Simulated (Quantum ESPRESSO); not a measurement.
# Calculated records

### Cr3Te4: which magnetic order is lowest

The structure is monoclinic, space group C2/m (No. 12). The conventional cell has a = 14.252 Å, b = 4.003 Å, c = 6.984 Å, α = 90.00°, β = 118.07°, γ = 90.00°. Nearest to Cr lie 6 Te at 2.80 to 2.83 Å. Nearest to Cr lie 6 Te at 2.72 to 2.85 Å. Te has 5 Cr at 2.81 to 2.85 Å nearest. Te has 4 Cr at 2.72 to 2.80 Å nearest. Farther neighbours and most contacts between anions are not listed.

```
CELL_PARAMETERS angstrom
7.12590 -2.00129 0.00000
7.12590 2.00129 0.00000
-3.28587 0.00000 6.16272
ATOMIC_POSITIONS crystal
Cr 0.00000 0.00000 0.00000
Cr 0.74067 0.74067 0.72285
Cr 0.25933 0.25933 0.27715
Te 0.63333 0.63333 0.97337
Te 0.36667 0.36667 0.02663
Te 0.87739 0.87739 0.54784
Te 0.12261 0.12261 0.45216
```

```yaml
method: PBEsol with U = 3.5 eV on Cr d (ortho-atomic projectors); plane waves with GBRV 1.5 PBEsol potentials, no spin-orbit coupling, projections on orthogonalised atomic orbitals (and 2 further levels or steps)
program: Quantum ESPRESSO 7.5
settings_of_one_run: GBRV 1.5 PBEsol, potential files Cr: cr_pbesol_v1.5.uspp.F.UPF, Te: te_pbesol_v1.uspp.F.UPF, cutoff 544.23 eV, 6×6×6 k-mesh, 53 bands, fermi-dirac occupations, smearing width 0.05 eV, collinear spin, SCF threshold 1.40e-8, Hubbard form dudarev, Hubbard projectors ortho-atomic, starting moments 3 3 3 0 0 0 0 μB
cost: 5 runs, 19 min in all on 4 MPI ranks of Intel Xeon Platinum 8559C (Emerald Rapids), shared host (the runs of this entry)
notes: This is the lowest of 3 collinear or spinless starts, no proof of the ground state.
lowest_state_found: ferromagnetic (from ferro +++)
largest_site_moment: 3.73 μB
next_state_with_moments: ferrimagnetic, 135 meV a seeded atom higher
j_of_the_weightiest_shell: 57.6 meV
```

The largest moment changes by 1.1 % between the kept orders, as for well localised moments. The largest moment reads 3.73 μB in the sphere and 4.15 μB by Löwdin projection; a site moment hangs on how space is shared out.

[Logs and program files are shortened in this print: banners, set-up blocks, solver, clock and traceback lines can be left out without a mark of their own.]

[Logs are printed without paths, hosts, clocks, repeated set-up lines and the standing remarks that a program may print on its own settings, such as how far it seeks lower states.]

[Hosts, paths, dates, database ids (printed as entryN), source tags and the programs' standing remarks are cut or masked in the printed files.]

[Where a cell is said to come from a database of computed structures, the database is the Materials Project.]
